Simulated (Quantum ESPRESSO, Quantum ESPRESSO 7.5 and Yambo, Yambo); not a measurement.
# A GW chain in Yambo: SnS2 (P-3m1)

Wanted: ground state, empty states, screening and self-energy for SnS2 (P-3m1).

Program: Quantum ESPRESSO 7.5 and Yambo 5.3.0. Level of theory: PBE and many-body steps on it, plane waves. Results are calculated unless marked as measured.

## 1. The structure

The structure is trigonal, space group P-3m1 (No. 164). The conventional cell has a = 3.646 Å, b = 3.646 Å, c = 5.893 Å, α = 90.00°, β = 90.00°, γ = 120.00°. Nearest to Sn lie 6 S at 2.58 Å. S has 3 Sn at 2.58 Å nearest. Farther neighbours and most contacts between anions are not listed.

Geometry: measured lattice (from a paper); atoms relaxed with PBE; the structure entry is the Materials Project's. The runs that relaxed it are not among those shown.

## 2. Ground state

This step: Quantum ESPRESSO 7.5; DFT, PBE, plane waves, norm-conserving pseudopotentials.

The ground-state density comes first.

pw.in reads:

```
&control
  calculation = 'scf'
  prefix = 'x'
  outdir = 'o'
  pseudo_dir = 'pseudo'
/
&system
  ibrav = 0
  nat = 3
  ntyp = 2
  ecutwfc = 84.0
  nbnd = 22
  force_symmorphic = .true.
/
&electrons
  conv_thr = 1e-10
  electron_maxstep = 80
  mixing_beta = 0.5
/
ATOMIC_SPECIES
  Sn 118.71 Sn.upf
  S 32.06 S.upf
CELL_PARAMETERS angstrom
  3.6455998776 0.0000000284 0.0000000000
  -1.8227999634 3.1571820918 0.0000000000
  0.0000000000 0.0000000000 5.8934000000
ATOMIC_POSITIONS crystal
  Sn 0.0000000000 0.0000000000 0.0000000000
  S 0.3333333333 0.6666666667 0.2527495428
  S 0.6666666667 0.3333333333 0.7472504572
K_POINTS automatic
  6 6 4 0 0 0
```

The run is started by

```
$ OMP_NUM_THREADS=1 mpirun -n 8 pw.x -nk 8 -in pw.in > pw.out
```

Log:

```text
Program PWSCF v.7.5 starts

     This program is part of the open-source Quantum ESPRESSO suite
     for quantum simulation of materials; please cite
         "P. Giannozzi et al., J. Phys.:Condens. Matter 21 395502 (2009);
         "P. Giannozzi et al., J. Phys.:Condens. Matter 29 465901 (2017);
         "P. Giannozzi et al., J. Chem. Phys. 152 154105 (2020);
     in publications or presentations arising from this work. More details at
     Message from routine setup:
     using ibrav=0 with symmetry is DISCOURAGED, use correct ibrav instead

     G-vector sticks info

     bravais-lattice index     =            0
     lattice parameter (alat)  =       6.8892  a.u.
     unit-cell volume          =     457.7530 (a.u.)^3
     number of atoms/cell      =            3
     number of atomic types    =            2
     number of electrons       =        34.00
     number of Kohn-Sham states=           22
     kinetic-energy cutoff     =      84.0000  Ry
     charge density cutoff     =     336.0000  Ry
     scf convergence threshold =      1.0E-10
     mixing beta               =       0.5000
     number of iterations used =            8  plain     mixing
     Exchange-correlation= PBE
                           (   1   4   3   4   0   0   0)

     celldm(1)=   6.889185  celldm(2)=   0.000000  celldm(3)=   0.000000
     celldm(4)=   0.000000  celldm(5)=   0.000000  celldm(6)=   0.000000

     crystal axes: (cart. coord. in units of alat)
               a(1) = (   1.000000   0.000000   0.000000 )
               a(2) = (  -0.500000   0.866025   0.000000 )
               a(3) = (   0.000000   0.000000   1.616579 )

     reciprocal axes: (cart. coord. in units 2 pi/alat)
               b(1) = (  1.000000  0.577350 -0.000000 )
               b(2) = ( -0.000000  1.154701  0.000000 )
               b(3) = (  0.000000 -0.000000  0.618590 )
     Pseudo is Norm-conserving + core correction, Zval = 22.0
     Generated using ONCVPSP code by D. R. Hamann
     Using radial grid of 1628 points,  6 beta functions with:
     Pseudo is Norm-conserving + core correction, Zval =  6.0
     Generated using ONCVPSP code by D. R. Hamann
     Using radial grid of 1146 points,  6 beta functions with:
     Sn               22.00   118.71000     Sn( 1.00)
     S                 6.00    32.06000     S ( 1.00)

     12 Sym. Ops., with inversion, found

   Cartesian axes

     site n.     atom                  positions (alat units)
         1        Sn     tau(   1) = (   0.0000000   0.0000000   0.0000000  )
         2        S      tau(   2) = (  -0.0000000   0.5773503   0.4085896  )
         3        S      tau(   3) = (   0.5000000   0.2886751   1.2079894  )

     number of k points=    24
                       cart. coord. in units 2pi/alat
        k(    1) = (   0.0000000   0.0000000   0.0000000), wk =   0.0138889
        k(    2) = (   0.0000000   0.0000000   0.1546476), wk =   0.0277778
        k(    3) = (   0.0000000   0.0000000  -0.3092951), wk =   0.0138889
        k(    4) = (  -0.0000000   0.1924501   0.0000000), wk =   0.0833333
        k(    5) = (  -0.0000000   0.1924501   0.1546476), wk =   0.0833333
        k(    6) = (  -0.0000000   0.1924501  -0.3092951), wk =   0.0833333
        k(    7) = (  -0.0000000   0.3849002   0.0000000), wk =   0.0833333
        k(    8) = (  -0.0000000   0.3849002   0.1546476), wk =   0.0833333
        k(    9) = (  -0.0000000   0.3849002  -0.3092951), wk =   0.0833333
        k(   10) = (   0.0000000  -0.5773503   0.0000000), wk =   0.0416667
     [... 12 further rows ...]
        k(   23) = (  -0.0000000   0.3849002  -0.1546476), wk =   0.0833333
        k(   24) = (  -0.1666667   0.4811252  -0.1546476), wk =   0.1666667

     Dense  grid:    47651 G-vectors     FFT dimensions: (  45,  45,  72)

     Initial potential from superposition of free atoms

     starting charge      33.9984, renormalised to      34.0000
     Starting wfcs are   21 randomized atomic wfcs +    1 random wfcs

     per-process dynamical memory:    42.6 Mb

     Self-consistent Calculation

     iteration #  1     ecut=    84.00 Ry     beta= 0.50

     Threshold (ethr) on eigenvalues was too large:
     Diagonalizing with lowered threshold

     total energy              =    -487.33150455 Ry
     estimated scf accuracy    <       0.13115617 Ry

     iteration #  2     ecut=    84.00 Ry     beta= 0.50

     total energy              =    -487.35765749 Ry
     estimated scf accuracy    <       0.02973704 Ry

     iteration #  3     ecut=    84.00 Ry     beta= 0.50

     total energy              =    -487.36422114 Ry
     estimated scf accuracy    <       0.00338106 Ry

     iteration #  4     ecut=    84.00 Ry     beta= 0.50

     total energy              =    -487.36459091 Ry
     estimated scf accuracy    <       0.00036696 Ry

     iteration #  5     ecut=    84.00 Ry     beta= 0.50

     total energy              =    -487.36460788 Ry
     estimated scf accuracy    <       0.00001711 Ry

     iteration #  6     ecut=    84.00 Ry     beta= 0.50

     total energy              =    -487.36461205 Ry
     estimated scf accuracy    <       0.00000107 Ry

     iteration #  7     ecut=    84.00 Ry     beta= 0.50

     total energy              =    -487.36461233 Ry
     estimated scf accuracy    <       0.00000014 Ry

     iteration #  8     ecut=    84.00 Ry     beta= 0.50

     total energy              =    -487.36461235 Ry
     estimated scf accuracy    <       0.00000002 Ry

     iteration #  9     ecut=    84.00 Ry     beta= 0.50

     total energy              =    -487.36461236 Ry
     estimated scf accuracy    <          3.7E-09 Ry

     iteration # 10     ecut=    84.00 Ry     beta= 0.50

     End of self-consistent calculation

          k = 0.0000 0.0000 0.0000 (  5931 PWs)   bands (ev):

  -121.4968 -77.2761 -77.2761 -77.2676 -13.5095 -13.5095 -13.4680 -13.4415
   -13.4415  -6.3001  -4.2810   1.7480   6.8768   6.8768   7.1263   7.1263
     7.4434   9.3638  11.1720  12.9221  12.9221  16.3132

          k = 0.0000 0.0000 0.1546 (  5918 PWs)   bands (ev):

  -121.4968 -77.2761 -77.2761 -77.2676 -13.5091 -13.5091 -13.4682 -13.4414
   -13.4414  -6.2163  -4.4701   2.2160   6.4233   6.8202   6.8202   7.2083
     7.2083  10.0824  11.2099  12.7848  12.7848  16.2688

          k = 0.0000 0.0000-0.3093 (  5936 PWs)   bands (ev):

  -121.4968 -77.2761 -77.2761 -77.2676 -13.5095 -13.5095 -13.4677 -13.4416
   -13.4416  -6.1161  -4.6681   2.8389   5.4863   6.7814   6.7814   7.2731
     7.2731  10.5721  11.2348  12.6562  12.6562  16.0726

          k =-0.0000 0.1925 0.0000 (  5917 PWs)   bands (ev):

     [... further k-points ...]

     highest occupied, lowest unoccupied level (ev):     7.4434    8.8877

!    total energy              =    -487.36461236 Ry
     estimated scf accuracy    <          7.1E-11 Ry

     The total energy is the sum of the following terms:
     one-electron contribution =    -397.72610298 Ry
     hartree contribution      =     200.47250250 Ry
     xc contribution           =     -66.80196615 Ry
     ewald contribution        =    -223.30904573 Ry

     convergence has been achieved in  10 iterations

     XML data file, charge density, pseudopotentials, collected wavefunctions

=------------------------------------------------------------------------------=
   JOB DONE.
=------------------------------------------------------------------------------=
```

It took 10 s on 8 MPI ranks of Arm Neoverse V1, shared host; peak memory 0.65 GiB; 79 s of CPU time.

Numbers from this step:

```yaml
total_energy: -6630.9334 eV
gap: 1.444 eV
k_of_the_valence_top: 0, 0, 0
k_of_the_conduction_bottom: 0, -0.5, 0.25
least_direct_gap: 1.885 eV
```

The gap is indirect, with the least direct gap 0.44 eV higher.

## 3. Bands along the symmetry lines

The cheap functional maps the bands first; the places of the edges decide which points the dearer methods must see.

pw.in reads:

```
&control
  calculation = 'bands'
  prefix = 'x'
  outdir = 'o'
  pseudo_dir = 'pseudo'
/
&system
  ibrav = 0
  nat = 3
  ntyp = 2
  ecutwfc = 84.0
  nbnd = 23
  force_symmorphic = .true.
/
&electrons
  conv_thr = 1e-9
  electron_maxstep = 80
  diago_full_acc = .true.
  diago_thr_init = 5e-6
/
ATOMIC_SPECIES
  Sn 118.71 Sn.upf
  S 32.06 S.upf
CELL_PARAMETERS angstrom
  3.6455998776 0.0000000284 0.0000000000
  -1.8227999634 3.1571820918 0.0000000000
  0.0000000000 0.0000000000 5.8934000000
ATOMIC_POSITIONS crystal
  Sn 0.0000000000 0.0000000000 0.0000000000
  S 0.3333333333 0.6666666667 0.2527495428
  S 0.6666666667 0.3333333333 0.7472504572
K_POINTS crystal
  75
  0.00000000 0.00000000 0.00000000 1
  0.06250000 -0.00000000 0.00000000 1
  0.12500000 -0.00000001 0.00000000 1
  0.18750000 -0.00000001 0.00000000 1
  0.25000001 -0.00000001 0.00000000 1
  0.31250001 -0.00000001 0.00000000 1
  0.37500001 -0.00000002 0.00000000 1
  0.43750001 -0.00000002 0.00000000 1
  0.50000001 -0.00000002 0.00000000 1
  0.47916668 0.04166665 0.00000000 1
  0.45833334 0.08333331 0.00000000 1
  0.43750001 0.12499998 0.00000000 1
  0.41666667 0.16666665 0.00000000 1
  0.39583334 0.20833331 0.00000000 1
  0.37500001 0.24999998 0.00000000 1
  0.35416667 0.29166664 0.00000000 1
  0.33333334 0.33333331 0.00000000 1
  0.29166667 0.29166665 0.00000000 1
  0.25000000 0.24999998 0.00000000 1
  0.20833334 0.20833332 0.00000000 1
  0.16666667 0.16666665 0.00000000 1
  0.12500000 0.12499999 0.00000000 1
  0.08333334 0.08333333 0.00000000 1
  0.04166667 0.04166666 0.00000000 1
  0.00000000 0.00000000 0.00000000 1
  0.00000000 0.00000000 0.06250000 1
  0.00000000 0.00000000 0.12500000 1
  0.00000000 0.00000000 0.18750000 1
  0.00000000 0.00000000 0.25000000 1
  0.00000000 0.00000000 0.31250000 1
  0.00000000 0.00000000 0.37500000 1
  0.00000000 0.00000000 0.43750000 1
  0.00000000 0.00000000 0.50000000 1
  0.06250000 -0.00000000 0.50000000 1
  0.12500000 -0.00000001 0.50000000 1
  0.18750000 -0.00000001 0.50000000 1
  0.25000001 -0.00000001 0.50000000 1
  0.31250001 -0.00000001 0.50000000 1
  0.37500001 -0.00000002 0.50000000 1
  0.43750001 -0.00000002 0.50000000 1
  0.50000001 -0.00000002 0.50000000 1
  0.47916668 0.04166665 0.50000000 1
  0.45833334 0.08333331 0.50000000 1
  0.43750001 0.12499998 0.50000000 1
  0.41666667 0.16666665 0.50000000 1
  0.39583334 0.20833331 0.50000000 1
  0.37500001 0.24999998 0.50000000 1
  0.35416667 0.29166664 0.50000000 1
  0.33333334 0.33333331 0.50000000 1
  0.29166667 0.29166665 0.50000000 1
  0.25000000 0.24999998 0.50000000 1
  0.20833334 0.20833332 0.50000000 1
  0.16666667 0.16666665 0.50000000 1
  0.12500000 0.12499999 0.50000000 1
  0.08333334 0.08333333 0.50000000 1
  0.04166667 0.04166666 0.50000000 1
  0.00000000 0.00000000 0.50000000 1
  0.50000001 -0.00000002 0.50000000 1
  0.50000001 -0.00000002 0.43750000 1
  0.50000001 -0.00000002 0.37500000 1
  0.50000001 -0.00000002 0.31250000 1
  0.50000001 -0.00000002 0.25000000 1
  0.50000001 -0.00000002 0.18750000 1
  0.50000001 -0.00000002 0.12500000 1
  0.50000001 -0.00000002 0.06250000 1
  0.50000001 -0.00000002 0.00000000 1
  0.33333334 0.33333331 0.50000000 1
  0.33333334 0.33333331 0.43750000 1
  0.33333334 0.33333331 0.37500000 1
  0.33333334 0.33333331 0.31250000 1
  0.33333334 0.33333331 0.25000000 1
  0.33333334 0.33333331 0.18750000 1
  0.33333334 0.33333331 0.12500000 1
  0.33333334 0.33333331 0.06250000 1
  0.33333334 0.33333331 0.00000000 1
```

Log:

```text
[banner, memory and clock lines left out]
Program PWSCF v.7.5 starts

     Atomic positions and unit cell read from directory:
     o/x.save/

     Message from routine setup:
     using ibrav=0 with symmetry is DISCOURAGED, use correct ibrav instead

     G-vector sticks info

     bravais-lattice index     =            0
     lattice parameter (alat)  =       6.8892  a.u.
     unit-cell volume          =     457.7530 (a.u.)^3
     number of atoms/cell      =            3
     number of atomic types    =            2
     number of electrons       =        34.00
     number of Kohn-Sham states=           23
     kinetic-energy cutoff     =      84.0000  Ry
     charge density cutoff     =     336.0000  Ry
     Exchange-correlation= PBE
                           (   1   4   3   4   0   0   0)

     celldm(1)=   6.889185  celldm(2)=   0.000000  celldm(3)=   0.000000
     celldm(4)=   0.000000  celldm(5)=   0.000000  celldm(6)=   0.000000

     crystal axes: (cart. coord. in units of alat)
               a(1) = (   1.000000   0.000000   0.000000 )
               a(2) = (  -0.500000   0.866025   0.000000 )
               a(3) = (   0.000000   0.000000   1.616579 )

     reciprocal axes: (cart. coord. in units 2 pi/alat)
               b(1) = (  1.000000  0.577350 -0.000000 )
               b(2) = ( -0.000000  1.154701  0.000000 )
               b(3) = (  0.000000 -0.000000  0.618590 )
     Pseudo is Norm-conserving + core correction, Zval = 22.0
     Generated using ONCVPSP code by D. R. Hamann
     Using radial grid of 1628 points,  6 beta functions with:
     Pseudo is Norm-conserving + core correction, Zval =  6.0
     Generated using ONCVPSP code by D. R. Hamann
     Using radial grid of 1146 points,  6 beta functions with:
     Sn               22.00   118.71000     Sn( 1.00)
     S                 6.00    32.06000     S ( 1.00)

     12 Sym. Ops., with inversion, found

   Cartesian axes

     site n.     atom                  positions (alat units)
         1        Sn     tau(   1) = (   0.0000000   0.0000000   0.0000000  )
         2        S      tau(   2) = (  -0.0000000   0.5773503   0.4085896  )
         3        S      tau(   3) = (   0.5000000   0.2886751   1.2079894  )

     number of k points=    75
                       cart. coord. in units 2pi/alat
        k(    1) = (   0.0000000   0.0000000   0.0000000), wk =   0.0266667
        k(    2) = (   0.0625000   0.0360844   0.0000000), wk =   0.0266667
        k(    3) = (   0.1250000   0.0721688   0.0000000), wk =   0.0266667
[...]
[... 63 further rows ...]
        k(   74) = (   0.3333333   0.5773502   0.0386619), wk =   0.0266667
        k(   75) = (   0.3333333   0.5773502   0.0000000), wk =   0.0266667

     Dense  grid:    47651 G-vectors     FFT dimensions: (  45,  45,  72)

     The potential is recalculated from file :
     o/x.save/charge-density

     Starting wfcs are   21 randomized atomic wfcs +    2 random wfcs

     Band Structure Calculation

     End of band structure calculation

          k = 0.0000 0.0000 0.0000 (  5931 PWs)   bands (ev):

  -121.4968 -77.2761 -77.2761 -77.2675 -13.5095 -13.5095 -13.4680 -13.4415
   -13.4415  -6.3001  -4.2810   1.7480   6.8768   6.8768   7.1263   7.1263
     7.4434   9.3638  11.1719  12.9221  12.9221  16.3131  16.9771

          k = 0.0625 0.0361 0.0000 (  5893 PWs)   bands (ev):

  -121.4967 -77.2761 -77.2761 -77.2675 -13.5113 -13.5067 -13.4661 -13.4428
[...]
7.4582   9.6523  11.4161  12.7780  13.0037  16.4005  16.5984

          k = 0.1250 0.0722 0.0000 (  5915 PWs)   bands (ev):

[...]
7.4461  10.1428  11.8515  12.6629  13.2104  15.8055  16.5616

[...]
k = 0.3333 0.5774 0.0387 (  5985 PWs)   bands (ev):

[...]
6.0614   9.4245  14.2279  14.2279  15.1249  15.4295  16.5087

          k = 0.3333 0.5774 0.0000 (  6000 PWs)   bands (ev):

  -121.4968 -77.2766 -77.2766 -77.2675 -13.5291 -13.5291 -13.4445 -13.4445
   -13.4175  -3.8474  -3.8474   0.3460   3.9509   3.9509   4.2829   6.0157
     6.0157   9.3883  14.3028  14.3028  15.1528  15.4075  16.4704

     XML data file, pseudopotentials, collected wavefunctions
```

It took 8.2 s on 8 MPI ranks; peak memory 0.56 GiB.

This step gave:

```yaml
gap: 1.368 eV
k_of_the_valence_top: 0.0833, 0.0833, 0
k_of_the_conduction_bottom: 0.5, 0, 0.3125
least_direct_gap: 1.885 eV
```

The gap is 1.368 eV, −0.076 eV from the run before at this level.

Electronic bands along the path, in eV, zero at the top of the highest filled band:

```
    point  band 14  band 15  band 16  band 17  band 18  band 19  band 20  band 21
        Γ    -0.60    -0.35    -0.35    -0.03     1.89     3.70     5.45     5.45
  halfway    -2.17    -1.81    -0.21    -0.14     2.58     4.66     6.11     6.24
        M    -2.78    -2.49    -1.09    -0.29     1.70     4.45     5.87     6.03
  halfway    -3.12    -2.72    -1.19    -1.13     2.02     5.75     6.09     6.67
        K    -3.52    -3.19    -1.46    -1.46     1.91     6.83     6.83     7.68
  halfway    -3.24    -1.27    -1.16    -0.17     2.72     5.66     5.74     6.38
        Γ    -0.60    -0.35    -0.35    -0.03     1.89     3.70     5.45     5.45
  halfway    -0.65    -0.65    -0.27    -0.27     2.61     3.74     5.31     5.31
        A    -0.69    -0.69    -0.20    -0.20     3.10     3.76     5.18     5.18
  halfway    -1.65    -1.63    -1.33    -0.40     2.30     5.14     6.24     6.37
        L    -2.31    -1.83    -0.76    -0.66     1.43     4.64     5.46     6.34
  halfway    -3.39    -2.59    -0.58    -0.41     2.29     5.08     5.82     6.24
        H    -4.06    -3.58    -0.37    -0.37     2.96     5.24     5.24     6.98
  halfway    -2.58    -1.76    -0.87    -0.76     2.70     5.34     6.31     6.31
        A    -0.69    -0.69    -0.20    -0.20     3.10     3.76     5.18     5.18
jump to L    -2.31    -1.83    -0.76    -0.66     1.43     4.64     5.46     6.34
  halfway    -2.41    -2.38    -0.75    -0.47     1.41     4.56     6.18     6.41
        M    -2.78    -2.49    -1.09    -0.29     1.70     4.45     5.87     6.03
jump to H    -4.06    -3.58    -0.37    -0.37     2.96     5.24     5.24     6.98
  halfway    -3.83    -3.39    -0.90    -0.90     2.41     5.97     5.97     7.35
        K    -3.52    -3.19    -1.46    -1.46     1.91     6.83     6.83     7.68
```

(Part 1 of 3 ends here.)

[Paths, hosts, dates, memory and timing lines, banners, echoed tables and standing remarks are left out of the program output.]

[Logs are printed without paths, hosts, clocks, repeated set-up lines and the standing remarks that a program may print on its own settings, such as how far it seeks lower states.]

[Runs of the session that timed out or met a known fault of the program may be left out.]

[Hosts, paths, dates, database ids (printed as entryN), source tags and the programs' standing remarks are cut or masked in the printed files.]
